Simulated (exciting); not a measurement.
# O K-edge absorption of SiO2, all-electron BSE, part 2 of 2

How far do the exchange and direct terms reshape the O K edge of SiO2?

exciting sodium; X-ray absorption, core-level Bethe-Salpeter equation, exchange and statically screened direct term, Tamm-Dancoff, all-electron LAPW+lo PBEsol.

So far. Step 5 (Independent particles): Maxima (height): 4.6 eV (0.40), 6.4 eV (0.53), 9.4 eV (0.34), 11.1 eV (0.27) and 14.9 eV (0.19). The spectrum differs from the singlet run by 96 % r.m.s. Moving the earlier curve by +5.5 eV leaves 42 %. The highest maximum lies at 6.4 eV (0.53), against 0.3 eV (1.00). Step 6 (Exchange alone): Maxima (height): 4.6 eV (0.39), 6.4 eV (0.52), 9.4 eV (0.35), 11.1 eV (0.28) and 14.9 eV (0.19). The spectrum differs from the independent-particle run by 3 % r.m.s.

## 8. Another input

In this try the input is made faulty on purpose, to show what that does.

Input file input.xml:

```
<input>
  <title>SiO2</title>
  <structure speciespath="." autormt="false" epslat="1.0e-5">
    <crystal>
      <basevect>9.2905739284 0.0000000000 0.0000000000</basevect>
      <basevect>-4.6452869642 8.0458730376 0.0000000000</basevect>
      <basevect>0.0000000000 0.0000000000 10.2203947706</basevect>
    </crystal>
    <species speciesfile="Si.xml" rmt="1.708">
      <atom coord="0.5302700000 0.5302700000 0.0000000000"/>
      <atom coord="0.0000000000 0.4697300000 0.3333333333"/>
      <atom coord="0.4697300000 0.0000000000 0.6666666667"/>
    </species>
    <species speciesfile="O.xml" rmt="1.238">
      <atom coord="0.5864600000 0.8540400000 0.8810866667"/>
      <atom coord="0.1459600000 0.7324200000 0.5477533333"/>
      <atom coord="0.2675800000 0.4135400000 0.2144200000"/>
      <atom coord="0.8540400000 0.5864600000 0.1189133333"/>
      <atom coord="0.7324200000 0.1459600000 0.4522466667"/>
      <atom coord="0.4135400000 0.2675800000 0.7855800000"/>
    </species>
  </structure>
  <groundstate do="skip" xctype="GGA_PBE_SOL" ngridk="3 3 3" rgkmax="6.5" gmaxvr="14" nempty="8" swidth="0.001" maxscl="100" epsengy="1e-5"/>
  <xs xstype="BSE" ngridk="3 3 3" ngridq="3 3 3" vkloff="0.097 0.273 0.493" rgkmax="6.5" nempty="42" gqmax="3" lmaxapwwf="5" lmaxemat="2" broad="0.01654" tevout="true">
    <energywindow intv="18.210 19.827" points="439"/>
    <screening screentype="full" nempty="8"/>
    <BSE xas="true" xasspecies="2" xasatom="1" xasedge="K" bsetype="singlet" nstlxas="1 38"/>
    <qpointset>
      <qpoint>0 0 0</qpoint>
    </qpointset>
    <plan>
      <doonly task="scrgeneigvec"/>
      <doonly task="scrwritepmat"/>
      <doonly task="screen"/>
      <doonly task="scrcoulint"/>
    </plan>
  </xs>
</input>
```

Input file input.xml for the last start (plan only):

```
  <plan>
    <doonly task="bse"/>
  </plan>
```

Run with:

```
> OMP_NUM_THREADS=1 mpirun -n 4 exciting
> OMP_NUM_THREADS=4 exciting
```

Numbers of over 12 decimals in the logs are rounded to 6 here.

Log:

```text
| EXCITING SODIUM started for task scrgeneigvec ( 401)                         =
One-shot GS runs for BSE calculations
One-shot GS runs for k+qmt/2 grids
Info(xsgeneigvec): Generating eigenvectors for Q-point      1
Using screening GS parameters.
Info(xsgeneigvec): Generation of eigenvectors finished
| EXCITING SODIUM started for task scrwritepmat ( 420)                         =
Info(writepmatxs): Momentum matrix elements finished
Info(scrwritepmat): Momentum matrix elements for screening finished
| EXCITING SODIUM started for task screen ( 430)                               =
[...]
Info(setup_bse_block): Setting up RR part of hamiltonian
Info(setup_bse_block): Singlet spin state
Info(bse): Diagonalizing RR Hamiltonian (TDA)
Info(bse): Invoking Lapack routine ZHEEVR
      2052 eigen solutions found in the interval:
         i1=       1 i2=    2052
Info(bse): Writing excition energies and oscillator strengths to text file.
Info(makespectrum_dist): Making spectrum using formula for coupling with time reversed AR basis.
Info(makespectrum_dist): Using formalism for vanishing momentum transfer.
Info(writederived): Writing quantities derived from the macroscopic dielectric function.
Info(bselauncher): Spectrum finished for iqmt=  1
Info(bselauncher): All done for BSE type singlet
```

Run time: 7.6 min. Hardware: 4 MPI ranks of Arm Neoverse V1, shared host.

The input has a fault: far too few empty states in the screening. Against the singlet run the r.m.s. difference is 100 %. Moving the earlier curve by -1.5 eV leaves 38 %. The highest maximum lies at -1.2 eV (1.77), against 0.3 eV (1.00). The first bright state moves from -1.64 to -2.89 eV. Too few states underscreen, so the attraction is too strong.

| E (eV) | first run | this run |
| --- | --- | --- |
| -5.0 | 0.02 | 0.04 |
| -4.0 | 0.02 | 0.07 |
| -3.0 | 0.04 | 0.25 |
| -2.0 | 0.11 | 0.47 |
| -1.0 | 0.24 | 1.56 |
| 0.0 | 0.90 | 0.52 |
| 1.0 | 0.75 | 0.33 |
| 2.0 | 0.49 | 0.21 |
| 3.0 | 0.33 | 0.18 |
| 4.0 | 0.29 | 0.17 |
| 5.0 | 0.21 | 0.12 |
| 6.0 | 0.16 | 0.13 |
| 7.0 | 0.20 | 0.14 |
| 8.0 | 0.17 | 0.11 |
| 9.0 | 0.13 | 0.10 |
| 10.0 | 0.14 | 0.09 |
| 11.0 | 0.11 | 0.08 |
| 12.0 | 0.10 | 0.07 |
| 13.0 | 0.09 | 0.07 |
| 14.0 | 0.08 | 0.06 |
| 15.0 | 0.07 | 0.06 |
| 16.0 | 0.07 | 0.06 |
| 17.0 | 0.07 | 0.05 |

## 9. Ground state with other settings

In this try the input is made faulty on purpose, to show what that does.

Input file input.xml:

```
<input>
  <title>SiO2</title>
  <structure speciespath="." autormt="false" epslat="1.0e-5">
    <crystal>
      <basevect>9.2905739284 0.0000000000 0.0000000000</basevect>
      <basevect>-4.6452869642 8.0458730376 0.0000000000</basevect>
      <basevect>0.0000000000 0.0000000000 10.2203947706</basevect>
    </crystal>
    <species speciesfile="Si.xml" rmt="1.708">
      <atom coord="0.5302700000 0.5302700000 0.0000000000"/>
      <atom coord="0.0000000000 0.4697300000 0.3333333333"/>
      <atom coord="0.4697300000 0.0000000000 0.6666666667"/>
    </species>
    <species speciesfile="O.xml" rmt="1.238">
      <atom coord="0.5864600000 0.8540400000 0.8810866667"/>
      <atom coord="0.1459600000 0.7324200000 0.5477533333"/>
      <atom coord="0.2675800000 0.4135400000 0.2144200000"/>
      <atom coord="0.8540400000 0.5864600000 0.1189133333"/>
      <atom coord="0.7324200000 0.1459600000 0.4522466667"/>
      <atom coord="0.4135400000 0.2675800000 0.7855800000"/>
    </species>
  </structure>
  <groundstate do="fromscratch" xctype="GGA_PBE_SOL" ngridk="3 3 3" rgkmax="3.5" gmaxvr="14" nempty="8" swidth="0.001" maxscl="100" epsengy="1e-5"/>
</input>
```

Input file SPECIES.xml, added lines:

```
<lo l="L">  <!-- L = 0, 1, 2 -->
  <wf matchingOrder="0" trialEnergy="0.1500" searchE="false"/>
  <wf matchingOrder="1" trialEnergy="0.1500" searchE="false"/>
  <wf matchingOrder="0" trialEnergy="0.9000" searchE="false"/>
</lo>
```

Run with:

```
> OMP_NUM_THREADS=1 mpirun -n 4 exciting
```

Log:

```text
EXCITING SODIUM started
********************************************************************************
* Ground-state run starting from atomic densities                              *
********************************************************************************
+ Starting initialization                                                      +
[... lattice and species ...]
 Spin treatment                             :    spin-unpolarised
 Number of Bravais lattice symmetries       :      24
[...]
valence-band maximum at    7      0.6667  0.0000  0.3333
     conduction-band minimum at    1      0.0000  0.0000  0.0000
+ Self-consistent loop stopped                                                 +
 STATE.OUT is written
********************************************************************************
* Groundstate module stopped                                                   *
********************************************************************************
 Total time spent (seconds)                 :        38.84
| EXCITING SODIUM stopped                                                      =
[key lines of the parts left out:]
Total energy                               :     -1316.89394831
Fermi energy                               :         0.15847847
```

Elapsed: 40 s, on 4 MPI ranks.

Against the second ground state the total energy moves by 6663 meV an atom and the gap by -0.50 eV.

## 10. Another input

Changes to input.xml since step 9:

```diff
@@ -22,3 +22,20 @@
   </structure>
-  <groundstate do="fromscratch" xctype="GGA_PBE_SOL" ngridk="3 3 3" rgkmax="3.5" gmaxvr="14" nempty="8" swidth="0.001" maxscl="100" epsengy="1e-5"/>
+  <groundstate do="skip" xctype="GGA_PBE_SOL" ngridk="3 3 3" rgkmax="3.5" gmaxvr="14" nempty="8" swidth="0.001" maxscl="100" epsengy="1e-5"/>
+  <xs xstype="BSE" ngridk="3 3 3" ngridq="3 3 3" vkloff="0.097 0.273 0.493" rgkmax="3.5" nempty="42" gqmax="3" lmaxapwwf="5" lmaxemat="2" broad="0.01654" tevout="true">
+    <energywindow intv="18.364 19.981" points="439"/>
+    <screening screentype="full" nempty="70"/>
+    <BSE xas="true" xasspecies="2" xasatom="1" xasedge="K" bsetype="singlet" nstlxas="1 38"/>
+    <qpointset>
+      <qpoint>0 0 0</qpoint>
+    </qpointset>
+    <plan>
+      <doonly task="xsgeneigvec"/>
+      <doonly task="writepmatxs"/>
+      <doonly task="scrgeneigvec"/>
+      <doonly task="scrwritepmat"/>
+      <doonly task="screen"/>
+      <doonly task="scrcoulint"/>
+      <doonly task="exccoulint"/>
+    </plan>
+  </xs>
 </input>
```

Input file input.xml for the last start (plan only):

```
  <plan>
    <doonly task="bse"/>
  </plan>
```

Run with:

```
> OMP_NUM_THREADS=1 mpirun -n 4 exciting
> OMP_NUM_THREADS=4 exciting
```

Log:

```text
| EXCITING SODIUM started for task xsgeneigvec ( 301)                          =
One-shot GS runs for BSE calculations
One-shot GS runs for k+qmt/2 grids
Info(xsgeneigvec): Generating eigenvectors for Q-point      1
Info(xsgeneigvec): Generation of eigenvectors finished
| EXCITING SODIUM started for task writepmatxs ( 320)                          =
Info(writepmatxs): Momentum matrix elements finished
| EXCITING SODIUM started for task scrgeneigvec ( 401)                         =
One-shot GS runs for BSE calculations
One-shot GS runs for k+qmt/2 grids
[...]
Info(setup_bse_block): Setting up RR part of hamiltonian
Info(setup_bse_block): Singlet spin state
Info(bse): Diagonalizing RR Hamiltonian (TDA)
Info(bse): Invoking Lapack routine ZHEEVR
      2052 eigen solutions found in the interval:
         i1=       1 i2=    2052
Info(bse): Writing excition energies and oscillator strengths to text file.
Info(makespectrum_dist): Making spectrum using formula for coupling with time reversed AR basis.
Info(makespectrum_dist): Using formalism for vanishing momentum transfer.
Info(writederived): Writing quantities derived from the macroscopic dielectric function.
Info(bselauncher): Spectrum finished for iqmt=  1
Info(bselauncher): All done for BSE type singlet
```

Wall time 12 min (4 MPI ranks).

Wall time by task: xsgeneigvec 5.6 s, writepmatxs 6.7 s, scrgeneigvec 5.2 s, scrwritepmat 5.4 s, screen 2.7 min, scrcoulint 2.6 min, exccoulint 5.8 min, bse 5.5 s.

The input has a fault: the basis cutoff rgkmax is far too low. Against the singlet run the r.m.s. difference is 104 %. Moving the earlier curve by +4.7 eV leaves 13 %. The highest maximum lies at 5.0 eV (0.83), against 0.3 eV (1.00). The first bright state moves from -1.64 to 2.72 eV. The lowest bare transition of this run lies at 4.77 eV, against 0.45. A small basis shifts bands and core levels against each other.

| E (eV) | first run | this run |
| --- | --- | --- |
| -4.0 | 0.02 | 0.01 |
| -3.0 | 0.04 | 0.01 |
| -2.0 | 0.11 | 0.01 |
| -1.0 | 0.24 | 0.01 |
| 0.0 | 0.90 | 0.02 |
| 1.0 | 0.75 | 0.03 |
| 2.0 | 0.49 | 0.05 |
| 3.0 | 0.33 | 0.13 |
| 4.0 | 0.29 | 0.38 |
| 5.0 | 0.21 | 0.82 |
| 6.0 | 0.16 | 0.62 |
| 7.0 | 0.20 | 0.42 |
| 8.0 | 0.17 | 0.31 |
| 9.0 | 0.13 | 0.28 |
| 10.0 | 0.14 | 0.19 |
| 11.0 | 0.11 | 0.16 |
| 12.0 | 0.10 | 0.19 |
| 13.0 | 0.09 | 0.15 |
| 14.0 | 0.08 | 0.13 |
| 15.0 | 0.07 | 0.13 |
| 16.0 | 0.07 | 0.11 |
| 17.0 | 0.07 | 0.10 |

## 11. The levels of theory side by side

| level | curve passes 0.15 (eV) | highest maximum (eV) | its height |
| --- | --- | --- | --- |
| IP | 2.6 | 6.4 | 0.53 |
| RPA | 2.7 | 6.4 | 0.52 |
| singlet | -1.7 | 0.3 | 1.00 |

| E (eV) | IP | RPA | singlet |
| --- | --- | --- | --- |
| -4.0 | 0.01 | 0.01 | 0.02 |
| -3.0 | 0.01 | 0.01 | 0.04 |
| -2.0 | 0.01 | 0.01 | 0.11 |
| -1.0 | 0.01 | 0.01 | 0.24 |
| 0.0 | 0.02 | 0.02 | 0.90 |
| 1.0 | 0.04 | 0.04 | 0.75 |
| 2.0 | 0.10 | 0.09 | 0.49 |
| 3.0 | 0.20 | 0.19 | 0.33 |
| 4.0 | 0.35 | 0.33 | 0.29 |
| 5.0 | 0.39 | 0.37 | 0.21 |
| 6.0 | 0.49 | 0.47 | 0.16 |
| 7.0 | 0.50 | 0.50 | 0.20 |
| 8.0 | 0.35 | 0.36 | 0.17 |
| 9.0 | 0.32 | 0.32 | 0.13 |
| 10.0 | 0.27 | 0.28 | 0.14 |
| 11.0 | 0.27 | 0.27 | 0.11 |
| 12.0 | 0.25 | 0.26 | 0.10 |
| 13.0 | 0.21 | 0.22 | 0.09 |
| 14.0 | 0.19 | 0.19 | 0.08 |
| 15.0 | 0.18 | 0.19 | 0.07 |
| 16.0 | 0.17 | 0.17 | 0.07 |
| 17.0 | 0.14 | 0.14 | 0.07 |

## 12. Results

```json
{"absorber and edge": "O K, atom 4", "surroundings": "2 Si at 1.61 Å (bent, 144°, site symmetry 1)", "first bright state": "-1.64 eV from the Kohn–Sham onset, on this mesh", "highest maximum": "0.3 eV", "cost of the BSE run": "19 min on 4 MPI ranks of Arm Neoverse V1, shared host; the last task ran on as many threads"}
```

What this shows: Is a core exciton bound? Yes on this mesh: the first bright state (over 5 % of the brightest) lies at -1.64 eV from the Kohn–Sham onset and at -2.09 eV from the lowest bare transition of its own mesh. Changing the half width (eV) from 0.45 to 1.35 alters the spectrum by 31 % r.m.s. Exchange alone changes the independent-particle spectrum by 3 % r.m.s. With 27 k points the binding energies are rough, and fine structure above the first lines is partly noise of the mesh. Exchange and the short-range direct term aren't converged in the kernel cutoff. The zero comes from the unshifted 3×3×3 ground-state mesh; it is exact only where the band minimum lies on that mesh. The Kohn–Sham onset, 508 eV, is no photon energy: the scale needs a rigid shift. No quasiparticle correction widens the gap or stretches the bands. Vibrations and energy-dependent lifetimes are left out. The structure is a published determination, not relaxed.

[Banner, clock and machine lines of the logs are left out without a mark of their own.]

[Logs are printed without paths, hosts, clocks, repeated set-up lines and the standing remarks that a program may print on its own settings, such as how far it seeks lower states.]

[Hosts, paths, dates, database ids (printed as entryN), source tags and the programs' standing remarks are cut or masked in the printed files.]
